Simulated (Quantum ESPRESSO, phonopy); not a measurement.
# CdF2: optical frequency at Gamma without the LO-TO term, mode 7 against V/V0, fitted and tested on a withheld row

System: CdF2, 1 Cd and 2 F in the cell, space group Fm-3m. Cell as run: a = 3.879, b = 3.879, c = 3.879 Å, angles 60.0, 60.0, 60.0°, 3 atoms. From the study “Grüneisen parameters and expansion of CdF2 (Fm-3m)”.

Method: DFT PBE, scalar-relativistic, plane waves, SSSP efficiency pseudopotentials (Quantum ESPRESSO 7.5). Settings shared by all rows: cutoff 60 Ry. The q-mesh is coarse, and the expansion can converge slowly with it.

Computed values, one withheld:

| V/V0 | optical frequency at Gamma without the LO-TO term, mode 7 (cm⁻¹) |
| --- | --- |
| 0.97 | 301.66 |
| 0.985 | 293.47 |
| 1 | 285.53 |
| 1.015 | ? |
| 1.03 | 270.37 |
| 1.05 | 260.77 |

Fit the rows given and predict the optical frequency at Gamma without the LO-TO term, mode 7 at V/V0 = 1.015.

**Law.** A mode with a constant Grüneisen parameter γ obeys ln ω = const − γ ln V, a straight line in u = ln(V/1.015). In symbols, ln ω = c0 + c1 u, with optical frequency at Gamma without the LO-TO term, mode 7 in cm⁻¹.

**Fit.** Least squares on 5 rows: the means are -0.0083334 for u and 5.64176 for ln ω; the sums about the means are Sxx = 0.00419557 and Sxy = -0.00771613. So c1 = Sxy/Sxx = -1.8391 and c0 = 5.64176 − c1 × (-0.0083334) = 5.62643.

| V/V0 | u | ln ω | computed | fit | computed − fit |
| --- | --- | --- | --- | --- | --- |
| 0.97 | -0.045348 | 5.7093 | 301.66 | 301.820 | -0.160 |
| 0.985 | -0.030002 | 5.6818 | 293.47 | 293.420 | 0.050 |
| 1 | -0.014889 | 5.6543 | 285.53 | 285.377 | 0.153 |
| 1.03 | 0.01467 | 5.5998 | 270.37 | 270.278 | 0.092 |
| 1.05 | 0.033902 | 5.5636 | 260.77 | 260.885 | -0.115 |

The slope gives γ = −c1 = 1.84: the frequency falls as the cell expands.

**Prediction.** At V/V0 = 1.015, u = 0, the fit gives ln ω = 5.6264, so the law predicts 277.669 cm⁻¹. The computed value is 277.83 cm⁻¹, 0.161 above the prediction (0.1 % of it). The row lies between fitted rows, so this is an interpolation.

Wall times in the study that this comes from, which may hold more runs than are used here (PBE, CdF2, cutoff 60 Ry), on shared hosts:

| program | run | atoms | k-mesh | supercell | hardware | runs | wall time |
| --- | --- | --- | --- | --- | --- | --- | --- |
| Quantum ESPRESSO's pw.x | SCF | 3 | 6×6×6 | – | 8 MPI ranks of Arm Neoverse V2 | 1 | 3.3 s |
| Quantum ESPRESSO's pw.x | cell relaxation | 3 | 8×8×8 | – | 8 MPI ranks of Arm Neoverse V2 | 1 | 25 s |
| Quantum ESPRESSO's pw.x | SCF | 3 | 8×8×8 | – | 8 MPI ranks of Arm Neoverse V2 | 6 | 5.3 to 7.2 s each |
| Quantum ESPRESSO's ph.x | phonons by linear response | 3 | 8×8×8 | – | 8 MPI ranks of Arm Neoverse V2 | 6 | 1.8 to 2.1 min each |
| Quantum ESPRESSO's pw.x | SCF | 24 in the unit cell | 3×3×3 | 2×2×2 | 4 MPI ranks of Arm Neoverse V2 | 7 | 3.4 to 5.6 min each |

Each time is that of one step. Some steps read the files of earlier runs, which need not all be listed here.

[Hosts, paths, dates, database ids (printed as entryN), source tags and the programs' standing remarks are cut or masked in the printed files.]

[A step with changed settings may run another functional than the one named; its input shows which.]
